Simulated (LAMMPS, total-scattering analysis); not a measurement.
# 70Al2O3-3CoO-27MnO (mol %): what went wrong in the second run?

Both are classical molecular dynamics (LAMMPS) with the Morse and Coulomb pair potential with partial charges (Pedone, Malavasi, Menziani, Cormack and Segre, J. Phys. Chem. B 110, 11780 (2006)). S(Q) is the Faber–Ziman total, Σ ci cj fi fj (Sij − 1)/⟨f⟩² + 1. Below 4 Å⁻¹ the partials are summed on the cell's own reciprocal vectors (from 0.34 Å⁻¹) and folded with a Gaussian of σ = 0.07 Å⁻¹; above it they are transforms of g(r) out to 9.3 Å, tapered over the last 40 %. X-rays take neutral-atom form factors, neutrons coherent lengths (Al 3.449, Co 2.49, Mn -3.75, O 5.8037 fm). G(r) = 4πrρ₀[g(r) − 1] carries the resolution of a Lorch-windowed transform up to 18 Å⁻¹. The patterns are simulated, not measured. The potential has fixed partial charges and no three-body term, so angles and changes of cation coordination with composition are its weak points, and some glasses come out too dense.

## First run

in.lmp:

```
# melt and quench of 70Al2O3-3CoO-27MnO (mol %)
units metal
atom_style charge
boundary p p p
region box block 0 19.7431 0 19.7431 0 19.7431
create_box 4 box
mass 1 26.9815   # Al
mass 2 58.9332   # Co
mass 3 54.9380   # Mn
mass 4 15.9990   # O
create_atoms 1 random 204 5869 NULL overlap 1.5 maxtry 2000
create_atoms 2 random 4 5876 NULL overlap 1.5 maxtry 2000
create_atoms 3 random 40 5883 NULL overlap 1.5 maxtry 2000
create_atoms 4 random 350 5890 NULL overlap 1.5 maxtry 2000
pair_style hybrid/overlay pedone 5.5 coul/long 8.0
pair_coeff * * coul/long
pair_coeff 1 4 pedone 0.361581 1.900442 2.164818 0.9   # Al-O
pair_coeff 2 4 pedone 0.012958 2.361272 2.756282 3   # Co-O
pair_coeff 3 4 pedone 0.029658 1.997543 2.852075 3   # Mn-O
pair_coeff 4 4 pedone 0.042395 1.379316 3.618701 22   # O-O
set type 1 charge 1.8
set type 2 charge 1.2
set type 3 charge 1.2
set type 4 charge -1.2
kspace_style pppm 1.0e-4
neigh_modify delay 0 every 1 check yes
thermo_style custom step time temp pe press density
thermo_modify norm yes
timestep 0.002
thermo 100
minimize 1e-4 1e-4 200 2000
reset_timestep 0
velocity all create 4000 5870 mom yes dist gaussian
fix lim all nve/limit 0.05
fix lan all langevin 4000 4000 0.2 5871 zero yes
thermo 500
run 1000 post no
unfix lim
unfix lan
thermo 1333
fix md all nvt temp 4000 4000 0.2
run 4000 post no
unfix md
thermo 2250
fix md all nvt temp 4000 2200 0.2
run 4500 post no
unfix md
thermo 200
fix md all npt temp 2200 1800 0.2 iso 0 0 2
run 1000 post no
unfix md
thermo 1250
fix md all npt temp 1800 1800 0.2 iso 0 0 2
run 2500 post no
unfix md
print "== production at 1800 K"
dump d all custom 200 s0.traj id type xu yu zu
dump_modify d sort id format float %.3f
thermo 100
fix md all npt temp 1800 1800 0.2 iso 0 0 2
run 4000 post no
unfix md
undump d
thermo 750
fix md all npt temp 1800 300 0.2 iso 0 0 2
run 3750 post no
unfix md
thermo 1250
fix md all npt temp 300 300 0.2 iso 0 0 2
run 2500 post no
unfix md
print "== production at 300 K"
dump d all custom 200 s1.traj id type xu yu zu
dump_modify d sort id format float %.3f
thermo 100
fix md all npt temp 300 300 0.2 iso 0 0 2
run 4000 post no
unfix md
undump d
```

```console
$ lmp -in in.lmp -log none -nocite
```

```text
[a thinned log: between the lines shown up to 5 are left out unmarked, longer gaps are marked]
LAMMPS (22 Jul 2025 - Update 4)
Created orthogonal box = (0 0 0) to (19.7431 19.7431 19.7431)
Created 204 atoms
Created 4 atoms
Created 40 atoms
Created 350 atoms
PPPM initialization ...
  G vector (1/distance) = 0.37458449
  grid = 20 20 20
  estimated relative force accuracy = 7.1775938e-05
   Step          Time           Temp          PotEng         Press         Density
         0   0              0             -2.3616221      563585.68      2.9209867
        96   0.192          0             -12.516041     -60947.46       2.9209867
Loop time of 0.310464 s on 1 MPI rank(s) for 96 steps with 598 atoms
[... 39 lines left out ...]
== production at 1800 K (one thermo line in eight is kept)
[... 21 lines left out ...]
     23250   46.5           313.05208     -12.696056      4632.863       3.6736282
Loop time of 8.09626 s on 1 MPI rank(s) for 2500 steps with 598 atoms
== production at 300 K (one thermo line in eight is kept)
   Step          Time           Temp          PotEng         Press         Density
     23250   46.5           313.05208     -12.696057      4632.0435      3.6736282
     24000   48             295.9984      -12.69351       2389.6979      3.6575416
     24800   49.6           290.7082      -12.693893     -2059.8498      3.6515677
     25600   51.2           302.81131     -12.69727      -1542.8153      3.6587582
     26400   52.8           305.71809     -12.696625     -596.44411      3.6594481
     27200   54.4           314.39143     -12.697736      2147.9505      3.6699756
Loop time of 12.3985 s on 1 MPI rank(s) for 4000 steps with 598 atoms
```

It took 81 s on 1 thread of Intel(R) Xeon(R) Platinum 8488C (Sapphire Rapids), with other jobs on the host, peak memory 0.1 GiB.

## Second run

The input, in.lmp:

```
# melt and quench of 70Al2O3-3CoO-27MnO (mol %)
units metal
atom_style charge
boundary p p p
region box block 0 19.7431 0 19.7431 0 19.7431
create_box 4 box
mass 1 26.9815   # Al
mass 2 58.9332   # Co
mass 3 54.9380   # Mn
mass 4 15.9990   # O
create_atoms 1 random 204 5872 NULL overlap 1.5 maxtry 2000
create_atoms 2 random 4 5879 NULL overlap 1.5 maxtry 2000
create_atoms 3 random 40 5886 NULL overlap 1.5 maxtry 2000
create_atoms 4 random 350 5893 NULL overlap 1.5 maxtry 2000
pair_style hybrid/overlay pedone 5.5 coul/long 8.0
pair_coeff * * coul/long
pair_coeff 1 4 pedone 0.361581 1.900442 2.164818 0.9   # Al-O
pair_coeff 2 4 pedone 0.012958 2.361272 2.756282 3   # Co-O
pair_coeff 3 4 pedone 0.029658 1.997543 2.852075 3   # Mn-O
pair_coeff 4 4 pedone 0.042395 1.379316 3.618701 22   # O-O
set type 1 charge 1.8
set type 2 charge 1.2
set type 3 charge 1.2
set type 4 charge -1.2
kspace_style pppm 1.0e-4
neigh_modify delay 0 every 1 check yes
thermo_style custom step time temp pe press density
thermo_modify norm yes
timestep 0.002
thermo 100
minimize 1e-4 1e-4 200 2000
reset_timestep 0
velocity all create 300 5873 mom yes dist gaussian
fix lim all nve/limit 0.05
fix lan all langevin 300 300 0.2 5874 zero yes
thermo 500
run 1000 post no
unfix lim
unfix lan
thermo 166
fix md all nvt temp 300 300 0.2
run 500 post no
unfix md
thermo 1250
fix md all npt temp 300 300 0.2 iso 0 0 2
run 2500 post no
unfix md
print "== production at 300 K"
dump d all custom 200 s0.traj id type xu yu zu
dump_modify d sort id format float %.3f
thermo 100
fix md all npt temp 300 300 0.2 iso 0 0 2
run 4000 post no
unfix md
undump d
```

```console
$ lmp -in in.lmp -log none -nocite
```

```text
[a thinned log: between the lines shown up to 5 are left out unmarked, longer gaps are marked]
LAMMPS (22 Jul 2025 - Update 4)
Created orthogonal box = (0 0 0) to (19.7431 19.7431 19.7431)
Created 204 atoms
Created 4 atoms
Created 40 atoms
Created 350 atoms
PPPM initialization ...
  G vector (1/distance) = 0.37458449
  grid = 20 20 20
  estimated relative force accuracy = 7.1775938e-05
   Step          Time           Temp          PotEng         Press         Density
         0   0              0             -2.0791724      569036.88      2.9209867
        99   0.198          0             -12.513976     -66152.459      2.9209867
Loop time of 0.420769 s on 1 MPI rank(s) for 99 steps with 598 atoms
[... 6 lines left out ...]
   Step          Time           Temp          PotEng         Press         Density
[... 9 lines left out ...]
      1500   3              316.39101     -12.548541     -57022.099      2.9209867
      4000   8              301.31528     -12.65053      -1684.3508      3.5291875
Loop time of 7.95664 s on 1 MPI rank(s) for 2500 steps with 598 atoms
== production at 300 K (one thermo line in eight is kept)
   Step          Time           Temp          PotEng         Press         Density
      4000   8              301.31528     -12.65053      -1678.2077      3.5291875
      4800   9.6            302.18102     -12.64785       461.19416      3.5380991
      5600   11.2           294.78674     -12.649835      4193.2758      3.5363261
      6400   12.8           296.27523     -12.649865      1029.2066      3.5369187
      7200   14.4           319.71848     -12.650194      4745.2872      3.5420067
      8000   16             304.40947     -12.655531      2405.4655      3.5650752
Loop time of 12.2527 s on 1 MPI rank(s) for 4000 steps with 598 atoms
```

Time and hardware: 24 s on 1 thread of Intel(R) Xeon(R) Platinum 8488C (Sapphire Rapids), with other jobs on the host, peak memory 0.14 GiB.

At 300 K:

```csv
run,state,density (g/cm³),first clear X-ray maximum (Å⁻¹),its height (X-ray),first clear neutron maximum (Å⁻¹),its height (neutron),Al–O (Å),O around Al,Mn–O (Å),O on one former (%)
first,rigid,3.660,2.31,1.51,2.76,2.16,1.75,4.68,2.16,4.0
second,rigid,3.537,2.24,1.05,2.69,1.83,1.75,4.56,2.12,2.8
```

Maxima of S(Q), first run: X-ray: 2.31 (1.51), 3.07 (0.81), 4.52 (1.48), 7.45 (1.07); neutron: 2.76 (2.16), 4.81 (1.62), 7.51 (1.32), 11.59 (1.07). Second run: X-ray: 2.24 (1.05), 4.54 (1.52), 7.42 (1.09), 11.72 (1.06); neutron: 2.69 (1.83), 4.81 (1.64), 7.56 (1.27), 11.74 (1.08).

**Question.** What is wrong with the second run?

The fault: melt too cold, so the random start never mixes. The random start must be melted until it forgets itself. It ran to the end without complaint; its density is -3.4 % from the first run's and its potential energy 45 meV an atom from it. Its numbers aren't properties of the material.

[Logs are printed without paths, hosts, clocks, repeated set-up lines and the standing remarks that a program may print on its own settings, such as how far it seeks lower states.]
